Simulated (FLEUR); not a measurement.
**Collinear magnetic orders of V2O3 (Karelianite) with FLEUR**

Aim: find out whether V2O3 (Karelianite) carries moments, and which collinear order costs least.

Main program and level: FLEUR MaX-R8.1; PBE with U = 3.2 eV on V d; all-electron FLAPW, Dirac cores, scalar-relativistic bands.

**1. Set-up**

Symmetry: R-3c, No. 167, trigonal system. The conventional cell has a = 4.952 Å, b = 4.952 Å, c = 14.002 Å, α = 90.00°, β = 90.00°, γ = 120.00°. Nearest to V lie 6 O at 1.96 to 2.06 Å. Nearest to O lie 4 V at 1.96 to 2.06 Å. Farther neighbours and most contacts between anions are not listed.

Structure file:

```cif
data_structure
_symmetry_space_group_name_H-M 'P 1'
_symmetry_Int_Tables_number 1
_cell_length_a 5.4734
_cell_length_b 5.4734
_cell_length_c 5.4734
_cell_angle_alpha 53.792
_cell_angle_beta 53.792
_cell_angle_gamma 53.792
_cell_volume 99.12
loop_
_atom_site_label
_atom_site_type_symbol
_atom_site_fract_x
_atom_site_fract_y
_atom_site_fract_z
_atom_site_occupancy
V1 V 0.34630 0.34630 0.34630 1
V2 V 0.15370 0.15370 0.15370 1
V3 V 0.65370 0.65370 0.65370 1
V4 V 0.84630 0.84630 0.84630 1
O5 O 0.56500 0.93500 0.25000 1
O6 O 0.25000 0.56500 0.93500 1
O7 O 0.93500 0.25000 0.56500 1
O8 O 0.43500 0.06500 0.75000 1
O9 O 0.75000 0.43500 0.06500 1
O10 O 0.06500 0.75000 0.43500 1
```

**2. Order 1, typed as ferro ++++**

The parallel start is the test of whether parallel moments hold. The U counters the self-interaction that shrinks the moments of a localised shell.

inpgen writes inp.xml from crystal.txt; cutoffs, mixing, functional, smearing and local orbitals are then set in the file. The k list default-1 (kpts.xml, not shown) is a Γ-centred 6×6×6 mesh; where the ranks do not divide the number of points, some are split in two of half the weight.

inp.xml reads:

```
<?xml version="1.0" encoding="UTF-8" standalone="no"?>
<fleurInput fleurInputVersion="0.39">
   <comment>
      V2O3
   </comment>
   <calculationSetup>
      <cutoffs Kmax="4.4" Gmax="13.2" GmaxXC="13.2" numbands="0"/>
      <scfLoop itmax="120" minDistance="0.0001" maxIterBroyd="15" imix="Anderson" alpha="0.05" precondParam="0.0" spinf="2.0" sdNocoIR="T"/>
      <coreElectrons ctail="T" frcor="F" kcrel="0" coretail_lmax="0"/>
      <xcFunctional name="pbe" relativisticCorrections="F"/>
      <magnetism jspins="2"/>
      <soc l_soc="F" theta="0.0" phi="0.0" spav="F"/>
      <expertModes spex="0" secvar="F"/>
      <geometryOptimization l_f="F" forcealpha="1.0" forcemix="BFGS" epsdisp="0.00001" epsforce="0.00001"/>
      <ldaU l_linMix="F" mixParam="0.05" spinf="1.0"/>
   </calculationSetup>
   <cell>
      <bzIntegration valenceElectrons="88.0" mode="hist" fermiSmearingEnergy="0.00183747">
         <kPointListSelection listName="default-1"/>
         <xi:include xmlns:xi="http://www.w3.org/2001/XInclude" href="kpts.xml"> </xi:include>
      </bzIntegration>
      <xi:include xmlns:xi="http://www.w3.org/2001/XInclude" href="sym.xml"> </xi:include>
      <bulkLattice scale="1.0">
         <bravaisMatrix>
            <row-1>    4.6789618844907022     2.7013999035429768     8.8199817321534084</row-1>
            <row-2>   -4.6789618844907022     2.7013999035429768     8.8199817321534084</row-2>
            <row-3>    0.0000000000000000    -5.4027998070670566     8.8199817321534084</row-3>
         </bravaisMatrix>
      </bulkLattice>
   </cell>
   <atomSpecies>
      <species name="Vanadium (2.001" element="V" atomicNumber="23">
         <mtSphere radius="2.31" gridPoints="763" logIncrement="0.016"/>
         <atomicCutoffs lmax="8" lnonsphr="6"/>
         <electronConfig flipSpins="F">
            <coreConfig>(1s1/2) (2s1/2) (2p1/2) (2p3/2)</coreConfig>
            <valenceConfig>(3s1/2) (3p1/2) (3p3/2) (4s1/2) (3d3/2) (3d5/2)</valenceConfig>
            <stateOccupation state="(3d3/2)" spinUp="0.7005" spinDown="0.4995"/>
            <stateOccupation state="(3d5/2)" spinUp="1.8" spinDown="0.0"/>
         </electronConfig>
         <energyParameters s="4" p="4" d="3" f="4"/>
         <ldaU l="2" U="3.2" J="0.0" l_amf="F"/>
         <lo type="SCLO" l="0" n="3" eDeriv="0"/>
         <lo type="SCLO" l="1" n="3" eDeriv="0"/>
      </species>
      <species name="Oxygen (O)" element="O" atomicNumber="8">
         <mtSphere radius="1.31" gridPoints="433" logIncrement="0.024"/>
         <atomicCutoffs lmax="6" lnonsphr="4"/>
         <electronConfig flipSpins="F">
            <coreConfig>(1s1/2)</coreConfig>
            <valenceConfig>(2s1/2) (2p1/2) (2p3/2)</valenceConfig>
            <stateOccupation state="(2p1/2)" spinUp="0.666667" spinDown="0.666667"/>
            <stateOccupation state="(2p3/2)" spinUp="1.333333" spinDown="1.333333"/>
         </electronConfig>
         <energyParameters s="2" p="2" d="3" f="4"/>
      </species>
   </atomSpecies>
   <atomGroups>
      <atomGroup species="Vanadium (2.001">
         <relPos label="                   1">.3463000000 .3463000000 .3463000000</relPos>
         <relPos label="                   2">.1537000000 .1537000000 .1537000000</relPos>
         <relPos label="                   3">-.3463000000 -.3463000000 -.3463000000</relPos>
         <relPos label="                   4">-.1537000000 -.1537000000 -.1537000000</relPos>
         <force calculate="T" relaxXYZ="TTT"/>
      </atomGroup>
      <atomGroup species="Oxygen (O)">
         <relPos label="                   5">-.4350000000 -.0650000000 1.000/4.000</relPos>
         <relPos label="                   6">1.000/4.000 -.4350000000 -.0650000000</relPos>
         <relPos label="                   7">-.0650000000 1.000/4.000 -.4350000000</relPos>
         <relPos label="                   8">.4350000000 .0650000000 -1.000/4.000</relPos>
         <relPos label="                   9">-1.000/4.000 .4350000000 .0650000000</relPos>
         <relPos label="                  10">.0650000000 -1.000/4.000 .4350000000</relPos>
         <force calculate="T" relaxXYZ="TTT"/>
      </atomGroup>
   </atomGroups>
   <output dos="F" band="F" slice="F">
      <bandDOS minEnergy="-.5*Htr" maxEnergy="0.5*Htr" sigma="0.015" storeEVData="T"/>
      <plotting iplot="0" polar="F">
         <plot TwoD="T" vec1="  1.0  0.0  0.0" vec2="  0.0  1.0  0.0" vec3="  0.0  0.0  1.0" zero="  0.0  0.0  0.0" file="plot"/>
      </plotting>
      <moessbauerParams electricFieldGradient="F" isomerShift="F" coreHyperfine="F" valenceHyperfine="F"/>
   </output>
</fleurInput>
```

crystal.txt reads:

```
V2O3
&input film=F cartesian=F /
2.47599999999  1.42951926651  4.66733333330
-2.47599999999  1.42951926651  4.66733333330
0.00000000000  -2.85903853301  4.66733333330
1.8897261246
1.0 1.0 1.0

10
23 0.34630000000  0.34630000000  0.34630000000 : 2.001
23 0.15370000000  0.15370000000  0.15370000000 : 2.001
23 0.65370000000  0.65370000000  0.65370000000 : 2.001
23 0.84630000000  0.84630000000  0.84630000000 : 2.001
8 0.56500000000  0.93500000000  0.25000000000
8 0.25000000000  0.56500000000  0.93500000000
8 0.93500000000  0.25000000000  0.56500000000
8 0.43500000000  0.06500000000  0.75000000000
8 0.75000000000  0.43500000000  0.06500000000
8 0.06500000000  0.75000000000  0.43500000000

&kpt div1=6 div2=6 div3=6 gamma=T /
```

Run with:

```bash
$ OMP_NUM_THREADS=1 inpgen -f crystal.txt > inpgen.log  # inp.xml is then edited as shown
$ OMP_NUM_THREADS=1 mpirun -n 4 fleur_MPI > fleur.log
```

The log of the run:

```text
Welcome to FLEUR        (www.flapw.de)
      MaX-Release 8.1          (www.max-centre.eu)

 ========== k-point set info ==========
 Selected k-point list: default-1
 k-point list type: mesh
 6 x 6 x 6
 Number of k points: 32

 ------------Calculation Setup---------------------------
 Number of MPI-tasks      :            4
 Number of PE/node        :            4
 Number of OMP-threads    :            1
 k-points in parallel     :            4
 pe's per k-point         :            1
 No of k-point loops      :            8
 Eigenvalue solver        :       lapack
 Number of basis functions:         1044
 Approximate size of matrices (H+S) per k-point:         0.016 GB
 --------------------------------------------------------
 no density matrix found ... skipping LDA+U
 Reset of history
 Iteration:     1   Distance:      29.24241445 me/bohr^3
 Iteration:     2   Distance:      27.27019036 me/bohr^3
 Iteration:     3   Distance:      23.44993085 me/bohr^3
 Iteration:     4   Distance:      12.80827731 me/bohr^3
 Iteration:     5   Distance:      18.25161800 me/bohr^3
 Iteration:     6   Distance:      12.59776361 me/bohr^3
 Iteration:     7   Distance:       3.35087112 me/bohr^3
 Iteration:     8   Distance:       2.63739062 me/bohr^3
 Iteration:     9   Distance:       2.49215765 me/bohr^3
 Iteration:    10   Distance:       0.84408227 me/bohr^3
 Iteration:    11   Distance:       0.98950660 me/bohr^3
 Iteration:    12   Distance:       0.40723693 me/bohr^3
 Iteration:    13   Distance:       0.40498273 me/bohr^3
 Iteration:    14   Distance:       0.13653228 me/bohr^3
 Iteration:    15   Distance:       0.06832195 me/bohr^3
 Iteration:    16   Distance:       0.03897429 me/bohr^3
 Iteration:    17   Distance:       0.03713003 me/bohr^3
 Iteration:    18   Distance:       0.01759178 me/bohr^3
 Iteration:    19   Distance:       0.00923811 me/bohr^3
 Iteration:    20   Distance:       0.00500494 me/bohr^3
 Iteration:    21   Distance:       0.00666640 me/bohr^3
 Iteration:    22   Distance:       0.00114830 me/bohr^3
 Iteration:    23   Distance:       0.00108278 me/bohr^3
 Iteration:    24   Distance:       0.00047513 me/bohr^3
 Iteration:    25   Distance:       0.00041249 me/bohr^3
 Iteration:    26   Distance:       0.00015193 me/bohr^3
 Iteration:    27   Distance:       0.00012004 me/bohr^3
 Iteration:    28   Distance:       0.00003798 me/bohr^3

 ********************************************************************
 Run finished successfully
 Stop message:
   all done
 ********************************************************************

--- out.xml (last complete iteration) ---
<iteration numberForCurrentRun="   28" overallNumber="   28">
         [... left out ...]
         <bandgap value="0.0376060240" units="eV"/>
         <sumValenceSingleParticleEnergies value="-37.8071967436" units="Htr"/>
         <FermiEnergy value="0.3489949026" units="Htr"/>
         <valenceDensity>
            <mtCharges spin="1">
               <mtCharge atomType="1" total="6.6969099" s="1.1183248" p="3.1542053" d="2.3510550" f="0.0537196"/>
               <mtCharge atomType="2" total="2.0900705" s="0.6429888" p="1.4432277" d="0.0034034" f="0.0003823"/>
            </mtCharges>
            <mtCharges spin="2">
               <mtCharge atomType="1" total="4.8148435" s="1.1055885" p="3.1398970" d="0.4982967" f="0.0509094"/>
               <mtCharge atomType="2" total="2.1030378" s="0.6453938" p="1.4564600" d="0.0009949" f="0.0001536"/>
            </mtCharges>
            <spinDependentCharge spin="1" total="48.0000000" interstitial="8.6719372" mtSpheres="39.3280628"/>
            <spinDependentCharge spin="2" total="40.0000000" interstitial="8.1223991" mtSpheres="31.8776009"/>
            <totalCharge value="88.0000000000"/>
         </valenceDensity>
         [... left out ...]
         <allElectronCharges>
            <spinDependentCharge spin="1" total="74.0000000" interstitial="8.6719464" mtSpheres="65.3280536"/>
            <spinDependentCharge spin="2" total="66.0000000" interstitial="8.1224082" mtSpheres="57.8775918"/>
            <totalCharge value="139.9999999912"/>
         </allElectronCharges>
         <magneticMomentsInMTSpheres units="muBohr">
            <globalMagMoment atomType="1" vec="0.00000   0.00000   1.88207"/>
            <localMagMoment atomType="1" vec="0.00000   0.00000   1.88207"/>
            <globalMagMoment atomType="2" vec="0.00000   0.00000  -0.01297"/>
            <localMagMoment atomType="2" vec="0.00000   0.00000  -0.01297"/>
         </magneticMomentsInMTSpheres>
         <moessbauerParams unitsHFF="kG" unitsIS="e/bohr^3" unitsEFG="Htr/bohr^2">
         </moessbauerParams>
         <totalEnergy value="    -4248.7868258159" units="Htr">
            <sumOfEigenvalues value="    -2433.0056240438">
               <coreElectrons value="-2395.1984273001"/>
               <valenceElectrons value="-37.8071967436"/>
            </sumOfEigenvalues>
            <densityCoulombPotentialIntegral value="-6419.2497133717"/>
            <densityEffectivePotentialIntegral value="-6721.1877287390"/>
            <chargeDenXCDenIntegral value="-233.3050862113"/>
            <FockExchangeEnergyValence value="0.0000000000"/>
            <FockExchangeEnergyCore value="0.0000000000"/>
            <atomTypeDependentContributions atomType="1">
               <electronNucleiInteractionDifferentMTs value="4504.8571641346"/>
               <MadelungTerm value="-41.0576980828"/>
            </atomTypeDependentContributions>
            <atomTypeDependentContributions atomType="2">
               <electronNucleiInteractionDifferentMTs value="512.8537900270"/>
               <MadelungTerm value="-35.6780335170"/>
            </atomTypeDependentContributions>
            <dftUCorrection value="-0.4076981474"/>
            <tkbTimesEntropy value="0.0001746578"/>
            <freeEnergy value="-4248.7870004737"/>
            <extrapolationTo0K value="-4248.7869131448"/>
         </totalEnergy>
         <ldaUDensityMatrix>
            <densityMatrixFor spin="1" atomType="1" uIndex="1" l="2" U="3.20000000" J="0.00000000">
               (+0.59679,+0.00000) (+0.00000,+0.00000) (+0.00000,+0.00000) (-0.31691,-0.04915) (+0.00000,+0.00000)
               (+0.00000,+0.00000) (+0.51102,+0.00000) (+0.00000,+0.00000) (+0.00000,+0.00000) (+0.31691,+0.04915)
               (+0.00000,+0.00000) (+0.00000,+0.00000) (+0.13543,+0.00000) (+0.00000,+0.00000) (+0.00000,+0.00000)
               (-0.31691,+0.04915) (+0.00000,+0.00000) (+0.00000,+0.00000) (+0.51102,+0.00000) (+0.00000,+0.00000)
               (+0.00000,+0.00000) (+0.31691,-0.04915) (+0.00000,+0.00000) (+0.00000,+0.00000) (+0.59679,+0.00000)
            </densityMatrixFor>
            <densityMatrixFor spin="2" atomType="1" uIndex="1" l="2" U="3.20000000" J="0.00000000">
               (+0.08719,+0.00000) (+0.00000,+0.00000) (+0.00000,+0.00000) (+0.06237,+0.00804) (+0.00000,+0.00000)
               (+0.00000,+0.00000) (+0.13079,+0.00000) (+0.00000,+0.00000) (+0.00000,+0.00000) (-0.06237,-0.00804)
               (+0.00000,+0.00000) (+0.00000,+0.00000) (+0.06234,+0.00000) (+0.00000,+0.00000) (+0.00000,+0.00000)
               (+0.06237,-0.00804) (+0.00000,+0.00000) (+0.00000,+0.00000) (+0.13079,+0.00000) (+0.00000,+0.00000)
               (+0.00000,+0.00000) (-0.06237,+0.00804) (+0.00000,+0.00000) (+0.00000,+0.00000) (+0.08719,+0.00000)
            </densityMatrixFor>
         </ldaUDensityMatrix>
         <ldaUDensityMatrixConvergence>
            <distance spin="1" distance="0.000004"/>
            <distance spin="2" distance="0.000000"/>
         </ldaUDensityMatrixConvergence>
         <densityConvergence units="me/bohr^3">
            <chargeDensity spin="1" distance="0.0000351302"/>
            <chargeDensity spin="2" distance="0.0000082414"/>
            <overallChargeDensity distance="0.0000340805"/>
            <spinDensity distance="0.0000379819"/>
         </densityConvergence>
      </iteration>
```

Wall time 5 min (4 MPI ranks of Intel Xeon Platinum 8488C (Sapphire Rapids), shared host); peak memory 0.46 GiB; 20 min of CPU time.

Spin moment in the muffin-tin sphere by atom:

```
atom  spin moment in the muffin-tin sphere (μB)
  V1                                       1.88
  V2                                       1.88
  V3                                       1.88
  V4                                       1.88
  O5                                      -0.01
  O6                                      -0.01
  O7                                      -0.01
  O8                                      -0.01
  O9                                      -0.01
 O10                                      -0.01
```

Read from the output:

```
free energy                                                       : -115615.3841 eV
program's band gap on this mesh (in a metal only a level spacing) : 0.03761 eV
magnetization                                                     : 8 μB
final state                                                       : ferromagnetic
```

After 28 cycles the largest moment stands at 1.88 μB.

(Part 1 of 3 ends here.)

[Logs and program files are shortened in this print: banners, set-up blocks, solver, clock and traceback lines can be left out without a mark of their own.]

[Logs are printed without paths, hosts, clocks, repeated set-up lines and the standing remarks that a program may print on its own settings, such as how far it seeks lower states.]

[Hosts, paths, dates, database ids (printed as entryN), source tags and the programs' standing remarks are cut or masked in the printed files.]

[Where a cell is said to come from a database of computed structures, the database is the Materials Project.]
